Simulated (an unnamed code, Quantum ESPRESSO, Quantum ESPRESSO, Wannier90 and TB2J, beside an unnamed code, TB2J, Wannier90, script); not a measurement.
## TB2J couplings of MnSe against the force theorem without a model

How far can couplings from a Wannier model of MnSe be trusted?

Main program and level: Quantum ESPRESSO, Wannier90 and TB2J, beside the unnamed code; PBE, plane waves, collinear spins.

This account leaves out most program logs.

The database entry behind the starting cell is an old determination (1938), so it need not match the best structure at ambient conditions.

In doubt: couplings from runs with rigid moments are approximate, which would bear on exchange couplings and what follows from them.

### 1. Set-up

Symmetry: F-43m, No. 216, cubic system. Conventional cell: a = 5.820 Å, b = 5.820 Å, c = 5.820 Å, α = 90.00°, β = 90.00°, γ = 90.00°. Nearest to Mn lie 4 Se at 2.52 Å. Se has 4 Mn at 2.52 Å nearest. Farther neighbours and most contacts between anions are not listed.

The cell is taken from the Crystallography Open Database. 

### 2. Self-consistent run

Isotropic couplings come from the two spin channels of a collinear state, so this run has no spin–orbit coupling. It also sets the energy scale for the windows.

Starting order: parallel moments.

File scf.in:

```
&control
  calculation = 'scf', prefix = 'w', outdir = './tmp', pseudo_dir = './pseudo'
/
&system
  ibrav = 0, nat = 2, ntyp = 2
  ecutwfc = 66
  occupations = 'smearing', smearing = 'fd', degauss = 0.003675
  nbnd = 22
  nspin = 2
  starting_magnetization(1) = 0.450
/
&electrons
  conv_thr = 1e-09, mixing_beta = 0.1, mixing_mode = 'plain', electron_maxstep = 100
/
CELL_PARAMETERS angstrom
 0.00000000 2.91000000 2.91000000
 2.91000000 0.00000000 2.91000000
 2.91000000 2.91000000 0.00000000
ATOMIC_SPECIES
 Mn 1.0 Mn.upf
 Se 1.0 Se.upf
ATOMIC_POSITIONS crystal
 Mn 0.00000000 0.00000000 0.00000000
 Se 0.25000000 0.25000000 0.25000000
K_POINTS automatic
 6 6 6 0 0 0
```

On the command line:

```
$ OMP_NUM_THREADS=1 mpirun -n 2 pw.x -nk 2 -in scf.in > scf.out
```

Numbers from this step:

| Property | Result |
| --- | --- |
| Fermi energy | 8.636 eV |
| magnetization | 4.93 μB |
| absolute magnetization | 4.93 μB |

Spin moment in the sphere by atom:

```tsv
atom	spin moment in the sphere (μB)
Mn1	4.24
Se2	0.09
```

The run ends ferromagnetic, in the typed pattern.

### 3. Non-self-consistent run

This interface needs every point of a uniform mesh, without symmetry, and many empty states for the outer window.

File nscf.in:

```
&control
  calculation = 'nscf', prefix = 'w', outdir = './tmp', pseudo_dir = './pseudo', verbosity = 'low'
/
&system
  ibrav = 0, nat = 2, ntyp = 2
  ecutwfc = 66
  occupations = 'smearing', smearing = 'fd', degauss = 0.003675
  nbnd = 26
  nspin = 2
  starting_magnetization(1) = 0.450
  nosym = .true., noinv = .true.
/
&electrons
  conv_thr = 1e-09, mixing_beta = 0.1, mixing_mode = 'plain', electron_maxstep = 100, diago_full_acc = .true.
/
CELL_PARAMETERS angstrom
 0.00000000 2.91000000 2.91000000
 2.91000000 0.00000000 2.91000000
 2.91000000 2.91000000 0.00000000
ATOMIC_SPECIES
 Mn 1.0 Mn.upf
 Se 1.0 Se.upf
ATOMIC_POSITIONS crystal
 Mn 0.00000000 0.00000000 0.00000000
 Se 0.25000000 0.25000000 0.25000000
K_POINTS crystal
64
 0.0000000000 0.0000000000 0.0000000000 0.01562500
 0.0000000000 0.0000000000 0.2500000000 0.01562500
 0.0000000000 0.0000000000 0.5000000000 0.01562500
 ... (the rest of the uniform mesh)
```

On the command line:

```
$ OMP_NUM_THREADS=1 mpirun -n 2 pw.x -nk 2 -in nscf.in > nscf.out
```

### 4. The interface to Wannier90, spin up

Overlaps and projections are written for Wannier90; the same call with spin_component = 'down' serves the other channel.

File pw2wan.in:

```
&inputpp
  outdir = './tmp', prefix = 'w', seedname = 'w_up'
  write_mmn = .true., write_amn = .true., spin_component = 'up'
/
```

On the command line:

```
$ OMP_NUM_THREADS=1 mpirun -n 2 pw2wannier90.x -in pw2wan.in > pw2wannier90_up.out
```

### 5. Wannier90, spin up

The subspace is chosen for smoothness across the zone with the frozen states kept; with no localisation steps the functions are the projections of the trial orbitals on that subspace.

File w_up.win:

```
num_wann = 10
num_bands = 17
exclude_bands = 1-9
dis_win_max = 20.07
dis_froz_max = 9.15
dis_num_iter = 200
dis_conv_tol = 1e-7
dis_mix_ratio = 0.8
num_iter = 0
conv_tol = 1e-6
conv_window = 4
num_print_cycles = 50
guiding_centres = true
write_hr = true
write_xyz = true
begin projections
f=0.000000,0.000000,0.000000:s;d
f=0.250000,0.250000,0.250000:s;p
end projections
begin unit_cell_cart
ang
 0.00000000 2.91000000 2.91000000
 2.91000000 0.00000000 2.91000000
 2.91000000 2.91000000 0.00000000
end unit_cell_cart
begin atoms_frac
Mn 0.00000000 0.00000000 0.00000000
Se 0.25000000 0.25000000 0.25000000
end atoms_frac
mp_grid = 4 4 4
begin kpoints
 0.0000000000 0.0000000000 0.0000000000
 0.0000000000 0.0000000000 0.2500000000
 0.0000000000 0.0000000000 0.5000000000
 ... (the rest of the uniform mesh)
end kpoints
```

On the command line:

```
$ OMP_NUM_THREADS=1 mpirun -n 2 wannier90.x w_up > wannier90_up.out
```

Read from the output:

- gauge-invariant spread: 10.05 Å²
- diagonal spread: 0.05304 Å²
- off-diagonal spread: 3.168 Å²
- total spread: 13.27 Å²

Interpolated by postw90 (geninterp) along a path through the zone, the model misses the run's bands near the Fermi energy by 21 meV r.m.s. (62 meV at most).

### 6. Wannier90, spin down

w_dn.win is the same file as w_up.win; the overlaps are those of the other spin channel.

On the command line:

```
$ OMP_NUM_THREADS=1 mpirun -n 2 wannier90.x w_dn > wannier90_dn.out
```

Numbers from this step:

```yaml
gauge_invariant_spread: 10.77 Å²
diagonal_spread: 0.03728 Å²
off_diagonal_spread: 3.377 Å²
total_spread: 14.18 Å²
```

Interpolated by postw90 (geninterp) along a path through the zone, the model misses the run's bands near the Fermi energy by 11 meV r.m.s. (36 meV at most).

### 7. Couplings by TB2J, mesh 5×5×5

TB2J builds Green's functions from the two spin models and rotates the on-site exchange splitting of each magnetic atom.

On the command line:

```
$ OMP_NUM_THREADS=1 wann2J.py --posfile POSCAR --efermi 8.6361 --kmesh 5 5 5 --elements Mn --prefix_up w_up --prefix_down w_dn --emin -15.2 --nz 60 --rcut 8 --np 1 --output_path TB2J_results > tb2j.out
```

exchange.out, its first lines:

```text
==========================================================================================
Information:
Exchange parameters generated by TB2J 0.9.22
 Input from collinear Wannier90 data.
 Tight binding data from ./.
 Prefix of wannier function files:w_up and w_dn.
Warning: Please check if the noise level of Wannier function Hamiltonian to make sure it is much smaller than the exchange values.

Wannier90 WS interpolation: global ndegen Wigner-Seitz weights (scheme 1).

==========================================================================================
Cell (Angstrom):
0.00000000  2.91000000  2.91000000
2.91000000  0.00000000  2.91000000
2.91000000  2.91000000  0.00000000

==========================================================================================
Atoms:
(Note: charge and magmoms only count the wannier functions.)
Atom number        x             y             z       w_charge  w_magmom
Mn1             0.00000000    0.00000000    0.00000000    6.1230    4.5115
Se1             1.45500000    1.45500000    1.45500000    6.8863    0.4017
Total                                                    13.0093    4.9132

==========================================================================================
Orbitals used in decomposition:
The name of the orbitals for the decomposition:
Mn1 : ['orb_1', 'orb_2', 'orb_3', 'orb_4', 'orb_5', 'orb_6']

==========================================================================================
Exchange:
    i      j          R        J_iso(meV)          vector          distance(A)
----------------------------------------------------------------------------------------
   Mn1   Mn1   ( -1,   0,   0) -20.4017   ( 0.000, -2.910, -2.910)  4.115
J_iso: -20.4017
Combined J tensor (meV) [J = Jiso*I + DMI_antisymmetric + Jani_symmetric]:
[[-20.402   0.      0.   ]
 [  0.    -20.402   0.   ]
 [  0.      0.    -20.402]]
----------------------------------------------------------------------------------------
   Mn1   Mn1   ( -1,   0,   1) -20.1569   ( 2.910,  0.000, -2.910)  4.115
J_iso: -20.1569
Combined J tensor (meV) [J = Jiso*I + DMI_antisymmetric + Jani_symmetric]:
[[-20.157   0.      0.   ]
 [  0.    -20.157   0.   ]
 [  0.      0.    -20.157]]
----------------------------------------------------------------------------------------
   Mn1   Mn1   ( -1,   1,   0) -20.1569   ( 2.910, -2.910,  0.000)  4.115
J_iso: -20.1569
Combined J tensor (meV) [J = Jiso*I + DMI_antisymmetric + Jani_symmetric]:
[[-20.157   0.      0.   ]
 [  0.    -20.157   0.   ]
 [  0.      0.    -20.157]]
----------------------------------------------------------------------------------------
   Mn1   Mn1   (  0,  -1,   0) -20.4017   (-2.910,  0.000, -2.910)  4.115
J_iso: -20.4017
Combined J tensor (meV) [J = Jiso*I + DMI_antisymmetric + Jani_symmetric]:
[[-20.402   0.      0.   ]
 [  0.    -20.402   0.   ]
 [  0.      0.    -20.402]]
```

### 8. Couplings by TB2J, mesh 7×7×7

A finer mesh tests the convergence of the sums.

On the command line:

```
$ OMP_NUM_THREADS=1 wann2J.py --posfile POSCAR --efermi 8.6361 --kmesh 7 7 7 --elements Mn --prefix_up w_up --prefix_down w_dn --emin -15.2 --nz 60 --rcut 8 --np 1 --output_path TB2J_results > tb2j.out
```

From the coarser to the finer mesh the mean of the nearest shell goes from -20.3 to -17.7 meV, so these sums are not converged.

### 9. The force theorem without a model

The same theorem can be summed over the plane-wave states with the whole exchange field, which needs no model and serves as the reference.

File input.yaml:

```yaml
crystal:
  lattice:
    - [0.0, 2.91, 2.91]
    - [2.91, 0.0, 2.91]
    - [2.91, 2.91, 0.0]
  atoms:
    - { symbol: Mn, position: [0.0, 0.0, 0.0], spin: 4.5 }
    - { symbol: Se, position: [0.25, 0.25, 0.25] }
magnetization:
  spin_polarized: true
kpoints:
  mp_grid: { grid: [6, 6, 6] }
scf:
  occupations: { method: fermi_dirac, width: 0.1 }
  max_iter: 120
hamiltonian:
  xc: pbe
output:
  eigenstates:
    nscf_kmesh: { grid: [8, 8, 8] }
    top_band: c46
    exchange_couplings: { magnetic: [{ species: Mn }], moments: rigid }
```

On the command line:

```
$ dft run input.yaml --threads 2 --pin off --max-ram 5120MiB --backend cpu --events-out ev --progress --plain --runs-dir out
```

It took 12 s on 2 threads; peak memory 0.39 GiB; 23 s of CPU time.

Both sets by shell (meV; means, or a range where the pairs of a shell differ clearly):

```tsv
pair	distance (Å)	pairs	TB2J	without a model
Mn-Mn	4.115	12	-17.7	-21.5
Mn-Mn	5.820	6	3.50	2.69
```

### 10. What came out

| Property | Result |
| --- | --- |
| J of Mn-Mn at 4.115 Å, TB2J (E = −Σ J e·e, ordered pairs) | -17.7 meV |
| J of Mn-Mn at 4.115 Å, without a model | -21.5 meV |
| r.m.s. difference over the listed pairs | 18 % of the reference |

What this shows: For the strongest shell of the reference, Mn-Mn at 4.115 Å, TB2J gives -17.7 meV and the sum without a model -21.5 meV; over all listed pairs the two differ by 18 % of the reference (r.m.s.). The two sets lie close, but the TB2J sum isn't converged in the mesh. TB2J takes the on-site part of the exchange splitting and leaves out spin-dependent hoppings, so its couplings hang on the Wannier functions. The reference is free of that choice, but its convergence in the mesh wasn't tested. Potentials (norm-conserving and PAW), meshes and smearings (0.05 and 0.1 eV) differ too, and the largest site moments are 4.24 and 4.17 μB. Summed over the listed shells with the signs of this state, the reference couplings are negative, so they speak against it. Both rotate rigid moments at a frozen potential, which can miss size and sign. The typed state was kept; it was not shown to be the lowest, and a real sample may order otherwise.

[Logs and program files are shortened in this print: banners, set-up blocks, solver, clock and traceback lines can be left out without a mark of their own.]

[Logs are printed without paths, hosts, clocks, repeated set-up lines and the standing remarks that a program may print on its own settings, such as how far it seeks lower states.]

[Hosts, paths, dates, database ids (printed as entryN), source tags and the programs' standing remarks are cut or masked in the printed files.]

[Where a cell is said to come from a database of computed structures, the database is the Materials Project.]

[Lattice constants of own cells that a recipe calls measured were typed without a cited source.]

[This study's Quantum ESPRESSO runs used version 7.5.]
